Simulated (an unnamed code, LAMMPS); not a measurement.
**A ladder of settings on amorphous Hg32S25Se7 (64 atoms)**

Aim: see how far forces, energy and pressure of amorphous Hg32S25Se7 (64 atoms) move when the settings change, and what each change costs. A setting counts as converged where the r.m.s. difference of forces stays under 1 % of the r.m.s. force.

Method: Kohn-Sham DFT, PBE, PAW (set soft_2, large core), plane waves, in the unnamed code.

### 1. Set-up

The cell holds 64 atoms: 32 Hg, 25 S and 7 Se. Its edges and angles: a = 12.097 Å, b = 12.097 Å, c = 12.097 Å, α = 90.0°, β = 90.0°, γ = 90.0°. 64 atoms (32 Hg, 25 S, 7 Se) placed at random at 7.29 g/cm³, melted at 2500 K for 10 ps at fixed volume with the Stillinger-Weber II-VI potential (Zhou et al., Phys. Rev. B 88, 085309 (2013)). Quenched from 2500 K to 300 K at 5 K/ps and fixed volume, held 5 ps.

Limits known from the start: The quench rate of 5 K/ps is orders of magnitude faster than experiment, which tends to freeze in extra defects. The starting topology of bonds comes from the classical model, and needn't be the one that DFT or experiment would give. The Brillouin zone is sampled at Γ only, in a cell whose shortest periodic width is 12 Å. Spin–orbit coupling is left out, which matters for the levels of the heavy elements.

### 2. Making the structure

A classical potential supplies the starting structure, since it reaches far longer times than DFT.

This step: classical MD, Stillinger-Weber II-VI potential (Zhou et al., Phys. Rev. B 88, 085309 (2013)) (LAMMPS 22 Jul 2025 - Update 4).

The input, in.lmp:

```
# melt-quench of Hg32S25Se7
units metal
atom_style atomic
boundary p p p
region box block 0 12.0967 0 12.0967 0 12.0967
create_box 3 box
mass 1 200.5920   # Hg
mass 2 32.0600   # S
mass 3 78.9710   # Se
create_atoms 1 random 32 422711 NULL overlap 2.18 maxtry 2000
create_atoms 2 random 25 422718 NULL overlap 2.18 maxtry 2000
create_atoms 3 random 7 422725 NULL overlap 2.18 maxtry 2000
pair_style sw
pair_coeff * * CdTeZnSeHgS0.sw Hg S Se
neigh_modify delay 0 every 1 check yes
thermo_style custom step time temp pe press density
thermo_modify norm yes
timestep 0.001
thermo 100
min_style cg
minimize 1e-4 1e-4 200 2000
reset_timestep 0
velocity all create 2500 422712 mom yes dist gaussian
fix lim all nve/limit 0.05
fix lan all langevin 2500 2500 0.1 422713 zero yes
thermo 500
run 1000 post no
unfix lim
unfix lan
thermo 1666
fix md all nvt temp 2500 2500 0.1
run 10000 post no
unfix md
thermo 44000
fix md all nvt temp 2500 300 0.1
run 440000 post no
unfix md
thermo 2500
fix md all nvt temp 300 300 0.1
run 5000 post no
unfix md
write_dump all custom glass.dump id type xs ys zs modify sort id
```

Launch:

```console
$ lmp -in in.lmp -log none -nocite
```

Numbers of over 12 decimals in the logs are rounded to 6 here.

What it wrote:

```text
LAMMPS (22 Jul 2025 - Update 4)
Created orthogonal box = (0 0 0) to (12.0967 12.0967 12.0967)
Created 32 atoms
Created 25 atoms
Created 7 atoms
   Step          Time           Temp          PotEng         Press         Density
         0   0              0              0.36812892     321147.24      7.2920638
        74   0.074          0             -1.6019781      3829.5525      7.2920638
Minimization stats:
  Stopping criterion = energy tolerance
  Energy initial, next-to-last, final =
     0.368128922064975  -1.60181885490189  -1.60197805316088
[... 15 lines left out ...]
[... 1 line left out ...]
   Step          Time           Temp          PotEng         Press         Density
[... 12 lines left out ...]
   Step          Time           Temp          PotEng         Press         Density
    451000   451            291.09648     -1.7140071     -7805.7578      7.2920638
    452500   452.5          290.88084     -1.7164262     -4083.8353      7.2920638
    455000   455            275.27393     -1.7060855     -5562.0221      7.2920638
    456000   456            336.75973     -1.7092902      926.93788      7.2920638
```

### 3. Plane-wave single point

The first run fixes the reference, at a cutoff of 420 eV.

The input, input.yaml:

```yaml
crystal:
  lattice:
    - [12.0967, 0.0, 0.0]
    - [0.0, 12.0967, 0.0]
    - [0.0, 0.0, 12.0967]
  atoms:
    - { symbol: Hg, position: [0.79257, 0.98205, 0.49535] }
    - { symbol: Hg, position: [0.7767, 0.14351, 0.24672] }
    - { symbol: Hg, position: [0.57102, 0.42399, 0.38244] }
    - { symbol: Hg, position: [0.15611, 0.4446, 0.50855] }
    - { symbol: Hg, position: [0.15594, 0.29503, 0.84272] }
    - { symbol: Hg, position: [0.35485, 0.28542, 0.61634] }
    - { symbol: Hg, position: [0.72152, 0.16062, 0.94646] }
    - { symbol: Hg, position: [0.87401, 0.91701, 0.7381] }
    - { symbol: Hg, position: [0.4063, 0.13247, 0.04912] }
    - { symbol: Hg, position: [0.34781, 0.60618, 0.20536] }
    - { symbol: Hg, position: [0.9033, 0.393, 0.04769] }
    - { symbol: Hg, position: [0.70023, 0.6429, 0.93785] }
    - { symbol: Hg, position: [0.5412, 0.37235, 0.07493] }
    - { symbol: Hg, position: [0.53918, 0.85158, 0.80915] }
    - { symbol: Hg, position: [0.32429, 0.93037, 0.32469] }
    - { symbol: Hg, position: [0.27576, 0.87362, 0.95393] }
    - { symbol: Hg, position: [0.20379, 0.27098, 0.24147] }
    - { symbol: Hg, position: [0.0384, 0.64024, 0.04647] }
    - { symbol: Hg, position: [0.40632, 0.67017, 0.55511] }
    - { symbol: Hg, position: [0.03482, 0.59927, 0.74439] }
    - { symbol: Hg, position: [0.4738, 0.00626, 0.6257] }
    - { symbol: Hg, position: [0.07089, 0.13945, 0.58046] }
    - { symbol: Hg, position: [0.59577, 0.88743, 0.15287] }
    - { symbol: Hg, position: [0.20024, 0.88286, 0.63368] }
    - { symbol: Hg, position: [0.06441, 0.08226, 0.02128] }
    - { symbol: Hg, position: [0.33116, 0.56031, 0.88849] }
    - { symbol: Hg, position: [0.04772, 0.70086, 0.39597] }
    - { symbol: Hg, position: [0.55093, 0.41628, 0.72425] }
    - { symbol: Hg, position: [0.98593, 0.91461, 0.21125] }
    - { symbol: Hg, position: [0.8921, 0.39518, 0.39693] }
    - { symbol: Hg, position: [0.7362, 0.65969, 0.56752] }
    - { symbol: Hg, position: [0.84482, 0.3988, 0.71676] }
    - { symbol: S, position: [0.14241, 0.89513, 0.43206] }
    - { symbol: S, position: [0.47145, 0.85805, 0.46338] }
    - { symbol: S, position: [0.2555, 0.08718, 0.9154] }
    - { symbol: S, position: [0.9458, 0.05133, 0.37403] }
    - { symbol: S, position: [0.63627, 0.11198, 0.56954] }
    - { symbol: S, position: [0.56815, 0.54314, 0.55719] }
    - { symbol: S, position: [0.06834, 0.27594, 0.40964] }
    - { symbol: S, position: [0.72777, 0.28426, 0.10365] }
    - { symbol: S, position: [0.89292, 0.55492, 0.89559] }
    - { symbol: S, position: [0.71537, 0.76843, 0.755] }
    - { symbol: S, position: [0.98286, 0.23059, 0.73984] }
    - { symbol: S, position: [0.06919, 0.84826, 0.98196] }
    - { symbol: S, position: [0.09301, 0.30801, 0.05923] }
    - { symbol: S, position: [0.93301, 0.70041, 0.2184] }
    - { symbol: S, position: [0.27696, 0.09825, 0.67315] }
    - { symbol: S, position: [0.60535, 0.04231, 0.30292] }
    - { symbol: S, position: [0.22166, 0.527, 0.06507] }
    - { symbol: S, position: [0.69931, 0.80628, 0.39993] }
    - { symbol: S, position: [0.69417, 0.25461, 0.75668] }
    - { symbol: S, position: [0.36632, 0.12257, 0.26214] }
    - { symbol: S, position: [0.89757, 0.07105, 0.88873] }
    - { symbol: S, position: [0.48097, 0.24637, 0.44662] }
    - { symbol: S, position: [0.54069, 0.50676, 0.91419] }
    - { symbol: S, position: [0.69682, 0.70654, 0.17732] }
    - { symbol: S, position: [0.53694, 0.52609, 0.20579] }
    - { symbol: Se, position: [0.20835, 0.46293, 0.72822] }
    - { symbol: Se, position: [0.93759, 0.55713, 0.54015] }
    - { symbol: Se, position: [0.25362, 0.61332, 0.39583] }
    - { symbol: Se, position: [0.56532, 0.99826, 0.97882] }
    - { symbol: Se, position: [0.05168, 0.80995, 0.77378] }
    - { symbol: Se, position: [0.33707, 0.73973, 0.77494] }
    - { symbol: Se, position: [0.38445, 0.82419, 0.14588] }
kpoints:
  mp_grid: { grid: [1, 1, 1] }
hamiltonian:
  xc: pbe
  pseudopotentials: { kind: paw, core: large }
scf:
  occupations: { method: gaussian, width: 0.05 }
output:
  forces: true
  stress: true
  populations: true
  dos:
    method: { smearing: { sigma: 0.08 } }
    de: 0.1
    projected: { site_lists: { Hg: [Hg], S: [S], Se: [Se] } }
  eigenvalues: true
  write_density: true
  write_potential: true
  volumetric_format: npy
  elf: true
```

Launch:

```console
$ dft run input.yaml --threads 4 --pin off --max-ram 8192MiB --backend cpu --events-out ev --progress --plain --runs-dir out
```

What it wrote:

```text
Engine: dft, x86_64-unknown-linux-gnu
Pseudopotentials: kind: paw
Pseudopotential: Hg, paw, valence charge 12, recommended cutoff 420 eV (normal), Hg.paw#standard-large-core
Pseudopotential: S, paw, valence charge 6, recommended cutoff 420 eV (normal), S.paw
Pseudopotential: Se, paw, valence charge 6, recommended cutoff 420 eV (normal), Se.paw#standard-large-core
[... 5 lines on functional and potentials left out ...]
Crystal: 64 atoms, lattice volume = 1770.112 Å³
Basis set: ecut = 420 eV, 34505 PW (Γ), exchange–correlation on 162×162×162 points (8 copies of the dense FFT grid, shifted against one another)
Bands: 352, of which v1, the nominal top of the filled ones, is band 288 counted from 1 (287 counted from 0)
Symmetry: 1 space group operations
Space group: P1 (ITA 1), of the structure as read, at distance tolerance 1.2e-4 Å
k-points: 1
[... 7 lines on functional and potentials left out ...]
Initial density: superposition of atomic densities (chi_scale 0.1, normalization cell, long waves kept (reshape's long-wave potential 0.26 eV rms))
Initial wavefunctions: pseudopotential atomic-orbital guess
Functional: x = pbe(κ = 0.804, μ = 0.219515), c = pbe(β = 0.066725)
SCF iter   1: F=—  HF=-392873.573148 eV  |F-HF|=—  |Δ(HF+E_count)|=         —  Δρ=2.20e-2  dr2=1.42e1  ethr=3.10e-3  ⟨swp⟩=9.0  Hψ=1718  notcnv=0  defer=19
preconditioner: auto → LDOS  [insulator: Δε(μ)=0.101 eV  Ē_g=8.850 eV  σ=0.050 eV  W_gap=0.85  n_scr=340 (ndim 8)  ℏωp=21.2 eV  f_vac=0.062  D(μ)=16.58/eV (n_scr^D=80)  ε∞_Penn≈6.7  β→1.0]
SCF iter   2: F=—  HF=-392872.310968 eV  |F-HF|=—  |Δ(HF+E_count)|=    1.26e0  Δρ=1.32e-2  dr2=8.83e0  ethr=2.47e-3  ⟨swp⟩=3.0  Hψ=683  notcnv=0  defer=54
SCF iter   3: F=—  HF=-392870.807967 eV  |F-HF|=—  |Δ(HF+E_count)|=    1.50e0  Δρ=4.02e-3  dr2=8.31e-1  ethr=1.53e-3  ⟨swp⟩=3.0  Hψ=701  notcnv=0  defer=56
SCF iter   4: F=—  HF=-392870.695828 eV  |F-HF|=—  |Δ(HF+E_count)|=   1.12e-1  Δρ=1.49e-3  dr2=8.62e-2  ethr=1.44e-4  ⟨swp⟩=3.0  Hψ=564  notcnv=0  defer=56
SCF iter   5: F=—  HF=-392870.683630 eV  |F-HF|=—  |Δ(HF+E_count)|=   1.22e-2  Δρ=7.57e-4  dr2=2.68e-2  ethr=1.50e-5  ⟨swp⟩=3.0  Hψ=827  notcnv=0  defer=56
SCF iter   6: F=—  HF=-392870.681850 eV  |F-HF|=—  |Δ(HF+E_count)|=   1.78e-3  Δρ=4.76e-4  dr2=1.06e-2  ethr=4.64e-6  ⟨swp⟩=2.0  Hψ=542  notcnv=0  defer=56
SCF iter   7: F=—  HF=-392870.680849 eV  |F-HF|=—  |Δ(HF+E_count)|=   1.00e-3  Δρ=2.12e-4  dr2=1.98e-3  ethr=1.84e-6  ⟨swp⟩=2.0  Hψ=352  notcnv=0  defer=56
SCF iter   8: F=—  HF=-392870.680590 eV  |F-HF|=—  |Δ(HF+E_count)|=   2.60e-4  Δρ=8.66e-5  dr2=2.91e-4  ethr=3.45e-7  ⟨swp⟩=2.0  Hψ=360  notcnv=0  defer=56
SCF iter   9: F=—  HF=-392870.680604 eV  |F-HF|=—  |Δ(HF+E_count)|=   1.44e-5  Δρ=3.41e-5  dr2=4.75e-5  ethr=5.04e-8  ⟨swp⟩=2.0  Hψ=557  notcnv=0  defer=56
SCF iter  10: F=—  HF=-392870.683096 eV  |F-HF|=—  |Δ(HF+E_count)|=   2.49e-3  Δρ=1.49e-5  dr2=9.56e-6  ethr=8.24e-9  ⟨swp⟩=2.0  Hψ=626  notcnv=0  defer=56
SCF iter  11: F=—  HF=-392870.683095 eV  |F-HF|=—  |Δ(HF+E_count)|=   9.84e-7  Δρ=7.58e-6  dr2=2.31e-6  ethr=1.66e-9  ⟨swp⟩=3.0  Hψ=678  notcnv=0  defer=56
SCF iter  12: F=—  HF=-392870.683094 eV  |F-HF|=—  |Δ(HF+E_count)|=   2.22e-7  Δρ=3.86e-6  dr2=6.00e-7  ethr=4.01e-10  ⟨swp⟩=2.0  Hψ=551  notcnv=0  defer=56
SCF iter  13: F=—  HF=-392870.683094 eV  |F-HF|=—  |Δ(HF+E_count)|=   4.16e-8  Δρ=2.14e-6  dr2=1.99e-7  ethr=1.04e-10  ⟨swp⟩=2.0  Hψ=552  notcnv=0  defer=56
SCF iter  14: F=-392870.683094 eV  HF=-392870.683094 eV  |F-HF|=4.95e-8  |Δ(HF+E_count)|=   1.78e-8  Δρ=1.18e-6  dr2=6.03e-8  ethr=1.74e-11  ⟨swp⟩=20.0  Hψ=3429  notcnv=0
SCF 1 converged in 14 iterations: F = -392870.683094 eV  dr2 = 6.03e-8
  greatest PAW one-centre occupation: 0.942 electrons in one spin orbital (limit 2), on the Hg atom at site 16 (counted from 0), in its partial waves of l = 2
SCF converged after 14 iterations
Free energy (F): -392870.683094 eV
Harris-Foulkes:  -392870.683094 eV  (|F-HF|=4.95e-8)
Internal energy: -392870.650975 eV  (E = F + TS)
E sigma→0 (E₀):  -392870.667035 eV
Entropy (-TS):   -0.032119 eV (-0.502 meV/atom)
Fermi energy:    6.164107 eV
--- Per-component energies (eV) ---
  E_band       = 80.769227
  E_kinetic    = 14587.979755
  E_local      = -33836.542011  (includes V_loc(G=0)·N_el)
  E_nonlocal   = 8434.149197
  E_hartree    = 11832.932554
  E_xc         = -13131.442120
  E_vxc        = -7309.552128  (∫ρ·V_xc dr)
  E_paw        = -345445.414704  (= ΣΔE_a)
  E_vpaw       = -5461.120583  (= ΣTr[D̂ρ^β])
  E_aug_tail   = -0.009548  (compensation charges beyond the density's cutoff)
  E_ewald      = -35312.304098
  E_smearing   = -0.032119  (= −TS)
  E_closure    = 0.000000  (closes the sum)
  Σ components = -392870.683094   (vs F -392870.683094, Δ=0.00e0)
--- Forces (eV/Å), atoms counted from 1 ---
  atom   1  Hg    -0.74449078    -0.33850646     0.07928399
  atom   2  Hg     0.23364069    -0.45772865     0.85809526
  atom   3  Hg    -0.59340395    -0.30982856    -0.26954645
  atom   4  Hg     0.27563954    -0.37175318    -0.62379692
  atom   5  Hg    -0.20144477    -0.73367493     0.65385207
  atom   6  Hg     0.61738360     0.15424372    -0.35121057
  atom   7  Hg    -0.13349239    -0.68158216    -0.76524228
  atom   8  Hg    -0.88405632     0.56716823     0.08508009
  atom   9  Hg    -0.32048435     0.16415898     0.57738483
  atom  10  Hg     0.05098022     0.29866562    -0.37119073
  atom  11  Hg    -0.14961153    -0.07729276    -0.23664707
  atom  12  Hg     0.08240391     0.39507473     0.79495246
  atom  13  Hg    -0.71798095    -0.70993919    -0.16990696
  atom  14  Hg    -0.62447521     0.09203424     0.22276494
[...]
atom  63  Se     0.96771805     0.95821562    -0.57112555
  atom  64  Se    -0.53211838    -0.51670842    -0.48702588
  max |Σ_I F_I| component: 2.11e-5 eV/Å
--- Stress (GPa, compression-positive) ---
        1.629216      -0.160941      -0.030888
       -0.160941       1.544832       0.114991
       -0.030888       0.114991       0.962477
  P = ⅓ Tr σ = 1.3788 GPa (13.788 kbar)
--- Band table (eV) ---
  k-point 0: bands = ["-7.8776", "-7.5239", "-7.4937", "-7.2583", [... 336 levels ...], "10.8787", "10.9342", "10.9743", "10.9985", "11.1051", "11.1110", "11.2379", "11.2497", "11.3511", "11.4184", "11.4556", "11.5542"]
--- Löwdin populations: 64 sites ---
  site symbol       q [e]
     0     Hg     11.0771
     1     Hg     11.0667
     2     Hg     10.9802
[...]
63     Se      6.8711
  spilling = 0.010786 (of n_electrons = 576.000000)
```

Wall time 36 s (4 threads of AMD EPYC 7R13 (Zen 3), shared host); peak memory 2.2 GiB.

The program notes that potentials were chosen by core size.

Numbers from this run:

```
free energy                             : -392870.6831 eV
free energy per atom                    : -6138.6044 eV/atom
SCF cycles                              : 14
pressure                                : 1.379 GPa
r.m.s. force component                  : 0.4884 eV/Å
longest force                           : 1.596 eV/Å
Fermi energy                            : 6.164 eV
levels partly filled by over 2 per cent : 2
spilling of the projection              : 0.01079
```

The r.m.s. force component of 0.49 eV/Å and the pressure of 1.4 GPa set the scale for the differences below.

### 4. Small-core PAW

The potentials are swapped, which tests an error that a higher cutoff doesn't remove. The valence count goes from 576 to 902 electrons, so the frozen core changes too.

This step: Kohn-Sham DFT, PBE, PAW (set soft_2), plane waves (unnamed code).

input.yaml, the sections that differ from step 3:

```yaml
hamiltonian:
  xc: pbe
  pseudopotentials: { kind: paw }
output:
  forces: true
  stress: true
  populations: intrinsic
  dos:
    method: { smearing: { sigma: 0.1 } }
    de: 0.1
    projected: { site_lists: { Hg: [Hg], S: [S], Se: [Se] } }
  eigenvalues: true
# crystal, kpoints, scf: as in step 3
```

What it wrote:

```text
[...]
Crystal: 64 atoms, lattice volume = 1770.112 Å³
Basis set: ecut = 420 eV, 34505 PW (Γ), exchange–correlation on 162×162×162 points (8 copies of the dense FFT grid, shifted against one another)
Bands: 542, of which v1, the nominal top of the filled ones, is band 451 counted from 1 (450 counted from 0)
Symmetry: 1 space group operations
[...]
k-points: 1
[...]
SCF iter   1: F=—  HF=-502854.644710 eV  |F-HF|=—  |Δ(HF+E_count)|=         —  Δρ=4.88e-3  dr2=1.45e0  ethr=1.77e-3  ⟨swp⟩=5.0  Hψ=1769  notcnv=0  defer=55
[...]
SCF iter  11: F=—  HF=-502854.541837 eV  |F-HF|=—  |Δ(HF+E_count)|=   5.97e-8  Δρ=1.98e-6  dr2=1.71e-7  ethr=6.80e-11  ⟨swp⟩=2.0  Hψ=715  notcnv=0  defer=83
SCF iter  12: F=-502854.541837 eV  HF=-502854.541837 eV  |F-HF|=3.38e-8  |Δ(HF+E_count)|=   2.03e-8  Δρ=1.00e-6  dr2=4.25e-8  ethr=1.11e-11  ⟨swp⟩=11.0  Hψ=2249  notcnv=0
SCF 1 converged in 12 iterations: F = -502854.541837 eV  dr2 = 4.25e-8
[...]
SCF converged after 12 iterations
Free energy (F): -502854.541837 eV
[...]
Internal energy: -502854.509686 eV  (E = F + TS)
E sigma→0 (E₀):  -502854.525761 eV
Entropy (-TS):   -0.032151 eV (-0.502 meV/atom)
Fermi energy:    7.763619 eV
[...]
Σ components = -502854.541837   (vs F -502854.541837, Δ=0.00e0)
--- Forces (eV/Å), atoms counted from 1 ---
  atom   1  Hg    -0.74341599    -0.33816568     0.07999132
  atom   2  Hg     0.23293480    -0.45671731     0.85725102
  atom   3  Hg    -0.59320972    -0.31025100    -0.27079762
  atom   4  Hg     0.27673075    -0.37265608    -0.62442834
[...]
atom  64  Se    -0.53167326    -0.51518103    -0.48604547
  max |Σ_I F_I| component: 2.01e-5 eV/Å
--- Stress (GPa, compression-positive) ---
        1.641698      -0.160901      -0.029370
       -0.160901       1.557009       0.115746
       -0.029370       0.115746       0.977443
  P = ⅓ Tr σ = 1.3921 GPa (13.921 kbar)
--- Band table (eV) ---
[...]
--- intrinsic populations: 64 sites ---
  site symbol       q [e]
     0     Hg     19.1251
     1     Hg     19.1061
     2     Hg     19.0215
[...]
63     Se     17.0257
  spilling = -0.000000 (of n_electrons = 902.000000)
```

It took 35 s on 4 threads; peak memory 2.9 GiB; 2.1 min of CPU time.

Forces differ from the reference by 1.3 meV/Å r.m.s., 0.27 % of their size.

[end of part 1 of 3]

[Logs are printed without paths, hosts, clocks, repeated set-up lines and the standing remarks that a program may print on its own settings, such as how far it seeks lower states.]

[Hosts, paths, dates, database ids (printed as entryN), source tags and the programs' standing remarks are cut or masked in the printed files.]
